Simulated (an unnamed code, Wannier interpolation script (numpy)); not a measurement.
# MnSe: Hall response at cheaper and tighter settings, part 2 of 2

Aim: repeat the whole chain for MnSe with tighter settings, and see what each step buys.

unnamed code; PBE, plane waves, spinors with spin–orbit coupling; Wannier interpolation.

So far. Step 5 (SCF on spinors, the unnamed code): The run ends ferromagnetic, in the typed pattern. Step 5 (SCF on spinors, the unnamed code): Against the run before, the free energy moves by -379 meV an atom.

The database entry behind the starting cell is an old determination (1938), so it need not match the best structure at ambient conditions.

### 7. Sums over the zone

Level of this step: Wannier interpolation of PBE plane-wave DFT on spinors with spin-orbit coupling, norm-conserving fully relativistic potentials; rigid bands, intrinsic parts; majority spin along the axis (Wannier interpolation script (numpy)).

The script again builds its own model from the overlaps and sums it.

berry.in reads:

```
seed = w
model = projections
fermi_energy = 8.63442
temperature = 300
threads = 2
electrons = 13
moments = -0.000 4.081 -0.000  0.000 0.177 0.000
meshes = 20 20 20  40 40 40  64 64 64
reduce_mesh = true
outer_window = -5.51 18.37
frozen_window = -5.51 11.56
subspace_iterations = 15
spread_steps = 150
start = atomic
broadening = 0.1
plane = -0.5 -0.5 -0.0  1 0 0  0 1 0
plane_points = 61
node_window = 0.2
node_mesh = 14
tight_binding_limit = true
bands_file = bands.tsv
path = 0 0 0  -0.5 -0.5 0  -0.375 -0.375 0.25  -0.375 -0 0.375  0 0 0  0 0 0.5
check_window = 1.5
```

Command:

```sh
python berry.py berry.in
```

Numbers of over 12 decimals in the logs are rounded to 6 here.

Log:

```text
Wannier interpolation of Berry-phase quantities

 bands 47, functions 20, k-points 64 (4 4 4), neighbours 8
 states in the outer window: 23 to 28; frozen: 17 to 19
 subspace: Omega_I = 23.9142 A^2 after 15 iterations; least singular value of the projections 8.28e-11; spread descent 150 steps; share on the trial orbitals 0.9790
 total spread 32.0569 A^2
   n      centre (A)                     spread (A^2)
   1   -0.0024    0.0002    0.0001     4.2944
   2    0.0037    0.0010    0.0017     4.5966
   3    0.0000    0.0000    0.0000     0.8016
   4    0.0000    0.0000    0.0000     0.8010
   5    0.0002   -0.0001    0.0001     0.8598
   6   -0.0002   -0.0001    0.0001     0.8596
[...]
sums are averaged over 8 operations of the point group (4 with time reversal)
 Fermi level of the model for 13 electrons at 300 K: 8.6477 eV (+13 meV from the typed one)

 bands on the path within 1.5 eV of the Fermi level: miss against the run's own, r.m.s. 26.4 meV, largest 218 meV (715 levels)
 model ready after 6 s

 anomalous Hall conductivity at the Fermi level (S/cm)
   mesh            T = 0: yz          zx          xy    |  T: yz          zx          xy       seconds   points summed
   20   20   20          0.0       -11.9         0.0  |         0.0       -35.6         0.0       2.4      8000
   40   40   40          0.0       -16.5         0.0  |         0.0       -37.5         0.0       3.1     10112
   64   64   64          0.0       -20.1         0.0  |         0.0       -29.0         0.0      11.3     37696
 mesh 20 20 20: spin Hall z:xy x:yz y:zx       3.6       0.3      17.3; orbital     -71.2      -5.8     -20.5; Nernst   0.000   0.269   0.000
 mesh 40 40 40: spin Hall z:xy x:yz y:zx       3.0      -0.6      15.0; orbital     -72.2      -0.7     -19.4; Nernst   0.000   0.626   0.000
 mesh 64 64 64: spin Hall z:xy x:yz y:zx       3.0      -0.4      14.8; orbital     -71.1      -0.5     -18.7; Nernst   0.000   0.308   0.000
 without the off-diagonal position elements, mesh 40 40 40, at T:         0.0       -39.1         0.0
 largest part removed by the averaging on the shifted mesh 20 20 20 (noise of model and mesh): ahc 1, shc 1, ohc 13

 at the Fermi level, T = 300 K: states below 13.000, density of states 0.907 /eV a cell
 anomalous Nernst conductivity yz zx xy (A/(m K)):     0.000     0.308     0.000
 plasma energies xx yy zz (eV):    1.075    1.087    1.075
 spin moment of the model (muB):    0.000    4.885    0.000
 orbital moment about the atoms (muB):   0.0000   0.0182   0.0000
 spin Hall conductivity ((hbar/e) S/cm); rows current, columns field
   x         0.0        0.0        0.0
             0.0        0.0       -0.4
             0.0       -3.0        0.0
   y         0.0        0.0      -14.8
             0.0        0.0        0.0
            14.8        0.0        0.0
   z         0.0        3.0        0.0
             0.4        0.0        0.0
             0.0        0.0        0.0
 orbital (atom-centred) Hall conductivity ((hbar/e) S/cm); rows current, columns field
   x         0.0        0.0        0.0
             0.0        0.0       -0.5
             0.0       71.1        0.0
   y         0.0        0.0       18.7
             0.0        0.0        0.0
           -18.7        0.0        0.0
   z         0.0      -71.1        0.0
             0.5        0.0        0.0
             0.0        0.0        0.0
 Berry curvature dipole D_ab:   0.0007   0.0000   0.0000   0.0000   0.0000   0.0000   0.0000   0.0000  -0.0007

[...]
curvature map on 61 x 61 points: largest |Omega| x y z (A^2)      162.1      125.7      160.2

 touching points of neighbouring bands within 0.2 eV: 1 found (0 s; the search isn't exhaustive)
    k (fractional)              lower band  E-EF (eV)  Chern number
   0.0258  -0.0002   0.0256       11       0.103       -1

 done after 26 s
```

Wall time 26 s (2 threads of Arm Neoverse V2, shared host); peak memory 0.15 GiB; 47 s of CPU time.

The model follows the run's bands within 1.5 eV of the Fermi energy to 26 meV r.m.s. and 218 meV at worst, inside the 50 and 400 meV that were set as limits.

On the meshes from coarse to fine the Hall conductivity along the spin axis at 300 K reads -36, -38 and -29 S/cm. The value is small, and the last step changes it by about 9.

On the meshes from coarse to fine the spin Hall component y:zx at 300 K reads 17, 15 and 15 (hbar/e) S/cm. The value is small.

### 8. The state with spin–orbit coupling, the unnamed code

The chain is run anew with the cutoff, the self-consistent mesh and the Wannier mesh raised together, so their effects aren't told apart.

Starting order: parallel moments, majority spin along (0.00, 1.00, 0.00).

input.yaml reads:

```yaml
crystal:
  lattice:
    - [0.0, 2.91, 2.91]
    - [2.91, 0.0, 2.91]
    - [2.91, 2.91, 0.0]
  atoms:
    - { symbol: Mn, position: [0.0, 0.0, 0.0], spin: 4.5, spin_axis: [0.0, 1.0, 0.0] }
    - { symbol: Se, position: [0.25, 0.25, 0.25] }
kpoints:
  mp_grid: { grid: [8, 8, 8] }
  band_path:
    path:
      - [0.0, 0.0, 0.0]
      - [-0.5, -0.5, 0.0]
      - [-0.375, -0.375, 0.25]
      - [-0.375, 0.0, 0.375]
      - [0.0, 0.0, 0.0]
      - [0.0, 0.0, 0.5]
    npoints: 15
scf:
  occupations: { method: fermi_dirac, width: 0.05 }
  n_extra_bands: 9
  max_iter: 120
hamiltonian:
  xc: pbe
  pseudopotentials: { kind: nc_fr }
magnetization:
  noncollinear: true
  spin_orbit: true
basis:
  ecutwfc: 1310.0
output:
  write_bands: true
  eigenvalues: true
checkpoint:
  write: ck
```

Command:

```sh
dft run input.yaml --threads 2 --pin off --max-ram 5120MiB --backend cpu --events-out ev --progress --plain --runs-dir out
```

Log:

```text
[...]
Crystal: 2 atoms, lattice volume = 49.284 Å³
Basis set: ecut = 1310 eV, 5209 PW (Γ)
Bands: 40, of which v1, the nominal top of the filled ones, is band 31 counted from 1 (30 counted from 0)
Symmetry: 4 space group operations + 4 with time reversal
[...]
k-points: 87 of 512 (time reversal used)
Projection manifold: j_resolved (fully-relativistic pseudo-atomic orbitals)
[...]
k-point 0: bands = [... 27 lower, 5.7113, 8.7666, 8.8573, 8.9415, 9.2582, 9.4404, 9.4435, 10.2176, ... 5 higher]
  k-point 1: bands = [... 27 lower, 5.6882, 7.8178, 8.6410, 8.7385, 9.4068, 9.4171, 10.1837, 10.5058, ... 5 higher]
  k-point 2: bands = [... 27 lower, 5.7040, 6.6578, 8.2725, 8.3623, 9.3816, 9.3987, 10.2276, 10.8918, ... 5 higher]
  k-point 86: bands = [... 27 lower, 5.4521, 5.5228, 5.6992, 6.6263, 8.6614, 9.1781, 9.7119, 9.9667, ... 5 higher]
[key lines of the parts left out:]
SCF converged after 11 iterations
Magnetization: |M| = 4.9231 μB,  M = (-0.0000, +4.9231, -0.0000) μB
Free energy (F): -6262.649565 eV
Fermi energy:    8.635610 eV
```

The job ended after 1.9 min (2 threads; peak memory 1.4 GiB).

Read from the output:

```
Fermi energy  : 8.636 eV
magnetization : 4.923 μB
```

The run ends ferromagnetic, in the typed pattern.

Against the run before, the free energy moves by -51 meV an atom.

### 9. The Wannier set

The Wannier step is made anew for this run.

Trial orbitals: Mn 4s, Mn 3d, Se 4s and Se 4p (20 spinor functions). The windows are counted from the Fermi energy of the run before: outer to 10.7 eV above it, frozen to 2.5 eV.

input.yaml, the sections that differ from step 8:

```yaml
kpoints:
  mp_grid: { grid: [8, 8, 8] }
checkpoint:
  read: ck
  post_process_only: true
output:
  wannier:
    kmesh: [5, 5, 5]
    projections:
      - { species: Mn, l: s, shell: 4 }
      - { species: Mn, l: d, shell: 3 }
      - { species: Se, l: s, shell: 4 }
      - { species: Se, l: p, shell: 4 }
    seedname: w
    disentanglement:
      window: [-5.51, 19.36]
      frozen_window: [-5.51, 11.15]
      conv_tol: 1.0e-07
      mix: 1.0
    minimise: true
    conv_tol: 1.0e-05
    max_iter: 1500
    write_tb: true
    ahc: { kmesh: [15, 15, 15], sigma_tolerance_s_per_cm: 25.0 }
# crystal, scf, hamiltonian, magnetization, basis: as in step 8
```

Log:

```text
[...]
Crystal: 2 atoms, lattice volume = 49.284 Å³
Basis set: ecut = 1310 eV, 5209 PW (Γ)
Bands: 40, of which v1, the nominal top of the filled ones, is band 31 counted from 1 (30 counted from 0)
Symmetry: 4 space group operations + 4 with time reversal
[...]
k-points: 87 of 512 (time reversal used)
Projection manifold: j_resolved (fully-relativistic pseudo-atomic orbitals)
[...]
--- Band table (eV; the first three rows and the last of 87) ---
  k-point 0: bands = [... 27 lower, 5.7113, 8.7666, 8.8573, 8.9415, 9.2582, 9.4404, 9.4435, 10.2176, ... 5 higher]
  k-point 1: bands = [... 27 lower, 5.6882, 7.8178, 8.6410, 8.7385, 9.4068, 9.4171, 10.1837, 10.5058, ... 5 higher]
  k-point 2: bands = [... 27 lower, 5.7040, 6.6578, 8.2725, 8.3623, 9.3816, 9.3987, 10.2276, 10.8918, ... 5 higher]
  k-point 86: bands = [... 27 lower, 5.4521, 5.5228, 5.6992, 6.6263, 8.6614, 9.1781, 9.7119, 9.9667, ... 5 higher]
[...]
[key lines of the parts left out:]
Magnetization: |M| = 4.9231 μB,  M = (+0.0000, +4.9231, -0.0000) μB
Free energy (F): -6262.649565 eV
Fermi energy:    8.635610 eV
```

Elapsed: 2.2 min, on 2 threads; peak memory 1.5 GiB.

Read from the output:

| Property | Result |
| --- | --- |
| gauge-invariant spread | 24.14 Å² |
| total spread | 28.28 Å² |
| line searches of the spread | 293 |
| subspace iterations | 23 |
| mean miss of frozen states between mesh points | 0.008055 eV |

The run warns that some states missed the solver's threshold; the test on the path below shows whether that reached the model.

### 10. Interpolation on dense meshes

The script again builds its own model from the overlaps and sums it.

berry.in reads:

```
seed = w
model = projections
fermi_energy = 8.63561
temperature = 300
threads = 2
electrons = 13
moments = -0.000 4.079 0.000  -0.000 0.175 0.000
meshes = 20 20 20  40 40 40  60 60 60
reduce_mesh = true
outer_window = -5.51 18.95
frozen_window = -5.51 11.52
subspace_iterations = 15
spread_steps = 150
start = atomic
broadening = 0.2
plane = -0.5 -0.5 -0.0  1 0 0  0 1 0
plane_points = 61
node_window = 0.2
node_mesh = 14
tight_binding_limit = true
bands_file = bands.tsv
path = 0 0 0  -0.5 -0.5 0  -0.375 -0.375 0.25  -0.375 -0 0.375  0 0 0  0 0 0.5
check_window = 1.5
```

Command:

```sh
python berry.py berry.in
```

Log:

```text
Wannier interpolation of Berry-phase quantities

 bands 49, functions 20, k-points 125 (5 5 5), neighbours 8
 states in the outer window: 26 to 29; frozen: 17 to 19
 subspace: Omega_I = 25.0548 A^2 after 15 iterations; least singular value of the projections 9.74e-02; spread descent 19 steps; share on the trial orbitals 0.9799
 total spread 32.9379 A^2
   n      centre (A)                     spread (A^2)
   1    0.0001    0.0000    0.0000     4.5388
   2   -0.0001    0.0000    0.0000     4.5388
   3    0.0000    0.0000    0.0000     0.8023
   4    0.0000    0.0000    0.0000     0.8023
   5    0.0003    0.0000    0.0000     0.9122
   6   -0.0003    0.0000    0.0000     0.9122
[...]
sums are averaged over 8 operations of the point group (4 with time reversal)
 Fermi level of the model for 13 electrons at 300 K: 8.6539 eV (+18 meV from the typed one)

 bands on the path within 1.5 eV of the Fermi level: miss against the run's own, r.m.s. 15.5 meV, largest 140 meV (718 levels)
 model ready after 5 s

 anomalous Hall conductivity at the Fermi level (S/cm)
   mesh            T = 0: yz          zx          xy    |  T: yz          zx          xy       seconds   points summed
   20   20   20          0.0       -18.3         0.0  |         0.0       -35.7         0.0       2.5      8000
   40   40   40          0.0       -14.7         0.0  |         0.0       -33.3         0.0       3.4     10875
   60   60   60          0.0       -27.1         0.0  |         0.0       -32.5         0.0       9.8     32750
 mesh 20 20 20: spin Hall z:xy x:yz y:zx       2.7      -1.1      13.2; orbital     -99.8     -35.0     -50.7; Nernst   0.000   0.281   0.000
 mesh 40 40 40: spin Hall z:xy x:yz y:zx       2.8      -1.1      12.2; orbital     -96.1     -32.6     -50.8; Nernst   0.000   0.352   0.000
 mesh 60 60 60: spin Hall z:xy x:yz y:zx       2.8      -1.1      11.8; orbital     -96.8     -32.4     -50.7; Nernst   0.000   0.332   0.000
 without the off-diagonal position elements, mesh 40 40 40, at T:         0.0       -34.2         0.0
 largest part removed by the averaging on the shifted mesh 20 20 20 (noise of model and mesh): ahc 2, shc 2, ohc 17

 at the Fermi level, T = 300 K: states below 13.000, density of states 0.834 /eV a cell
 anomalous Nernst conductivity yz zx xy (A/(m K)):     0.000     0.332     0.000
 plasma energies xx yy zz (eV):    1.031    1.050    1.031
 spin moment of the model (muB):    0.000    4.877    0.000
 orbital moment about the atoms (muB):   0.0000   0.0175   0.0000
 spin Hall conductivity ((hbar/e) S/cm); rows current, columns field
   x         0.0        0.0        0.0
             0.0        0.0       -1.1
             0.0       -2.8        0.0
   y         0.0        0.0      -11.8
             0.0        0.0        0.0
            11.8        0.0        0.0
   z         0.0        2.8        0.0
             1.1        0.0        0.0
             0.0        0.0        0.0
 orbital (atom-centred) Hall conductivity ((hbar/e) S/cm); rows current, columns field
   x         0.0        0.0        0.0
             0.0        0.0      -32.4
             0.0       96.8        0.0
   y         0.0        0.0       50.7
             0.0        0.0        0.0
           -50.7        0.0        0.0
   z         0.0      -96.8        0.0
            32.4        0.0        0.0
             0.0        0.0        0.0
 Berry curvature dipole D_ab:   0.0013   0.0000   0.0000   0.0000   0.0000   0.0000   0.0000   0.0000  -0.0013

[...]
curvature map on 61 x 61 points: largest |Omega| x y z (A^2)      153.5      146.2      182.6

 touching points of neighbouring bands within 0.2 eV: 1 found (0 s; the search isn't exhaustive)
    k (fractional)              lower band  E-EF (eV)  Chern number
   0.0244   0.0000   0.0244       11       0.094       -1

 done after 24 s
```

Run time: 25 s. Hardware: 2 threads; peak memory 0.24 GiB.

The model follows the run's bands within 1.5 eV of the Fermi energy to 16 meV r.m.s. and 140 meV at worst, inside the 50 and 400 meV that were set as limits.

On the meshes from coarse to fine the Hall conductivity along the spin axis at 300 K reads -36, -33 and -33 S/cm. The last step changes it by about 2 %, so at the Fermi energy the sum has settled for this model.

On the meshes from coarse to fine the spin Hall component y:zx at 300 K reads 13, 12 and 12 (hbar/e) S/cm. The value is small.

### 11. Trends

```tsv
run	Hall conductivity along the spin axis (S/cm)	spin Hall conductivity ((hbar/e) S/cm)	miss along the path near the Fermi energy, r.m.s. (eV)	core-minutes
910 eV, SCF 5×5×5, Wannier 4×4×4	-27	10	0.0179	3.3
1040 eV, SCF 6×6×6, Wannier 4×4×4	-29	15	0.0264	4.5
1310 eV, SCF 8×8×8, Wannier 5×5×5	-33	12	0.0155	9.1
```

The runs together. The anomalous Hall conductivity by shift of the Fermi energy, zero at the neutral filling:

```tsv
shift of the Fermi energy (eV)	910 eV, SCF 5×5×5, Wannier 4×4×4 (S/cm)	1040 eV, SCF 6×6×6, Wannier 4×4×4 (S/cm)	1310 eV, SCF 8×8×8, Wannier 5×5×5 (S/cm)
-1.50	-157	-141	-136
-1.35	-212	-190	-192
-1.20	-274	-255	-274
-1.05	-354	-348	-386
-0.95	-383	-401	-419
-0.80	-120	-160	-134
-0.65	-7.1	-18.4	-19.4
-0.50	11	3.5	4.5
-0.35	13.2	7.2	8.6
-0.20	8.4	5.7	3.7
-0.05	-9.6	-12.8	-15.3
0.00	-26.7	-29	-32.5
0.05	-55.5	-54.5	-60.9
0.20	-96.7	-97.5	-97.7
0.35	-95	-90.2	-99.6
0.50	-210	-194	-219
0.65	-507	-511	-482
0.80	-570	-439	-611
0.95	419	423	466
1.05	387	378	445
1.20	77.5	87.4	57.7
1.35	69.5	86.4	70.7
1.50	204	187	242
```

### 12. What came out

| Item | Value |
| --- | --- |
| Hall conductivity along the spin axis, 910 eV, SCF 5×5×5, Wannier 4×4×4 | -27 S/cm |
| Hall conductivity along the spin axis, 1040 eV, SCF 6×6×6, Wannier 4×4×4 | -29 S/cm, in doubt |
| Hall conductivity along the spin axis, 1310 eV, SCF 8×8×8, Wannier 5×5×5 | -33 S/cm |

**Reading.** From the first to the last of the runs compared the Hall conductivity along the spin axis goes from -27 to -33 S/cm, at 2.8 times the cost; the last two runs differ by about 4, less than the last mesh step of their own sums (8.5), so at the Fermi energy no effect of these settings is shown. In doubt for 1040 eV, SCF 6×6×6, Wannier 4×4×4: the Hall value (a trial orbital is missing at some k-point) and the spin Hall value (a trial orbital is missing at some k-point). The spin Hall value goes 10 → 15? → 12 (? marks a value in doubt). The net moment goes 4.94 → 4.93 → 4.92 μB, and the miss along the path 18 → 26 → 16 meV. Only the intrinsic part is computed; wherever there are carriers, scattering adds side-jump and skew parts of either sign. The typed magnetic state was kept; it was not shown to be the lowest, and a real sample may order otherwise.

[Logs and program files are shortened in this print: banners, set-up blocks, solver, clock and traceback lines can be left out without a mark of their own.]

[Logs are printed without paths, hosts, clocks, repeated set-up lines and the standing remarks that a program may print on its own settings, such as how far it seeks lower states.]

[Hosts, paths, dates, database ids (printed as entryN), source tags and the programs' standing remarks are cut or masked in the printed files.]

[Where a cell is said to come from a database of computed structures, the database is the Materials Project.]

[Lattice constants of own cells that a recipe calls measured were typed without a cited source.]
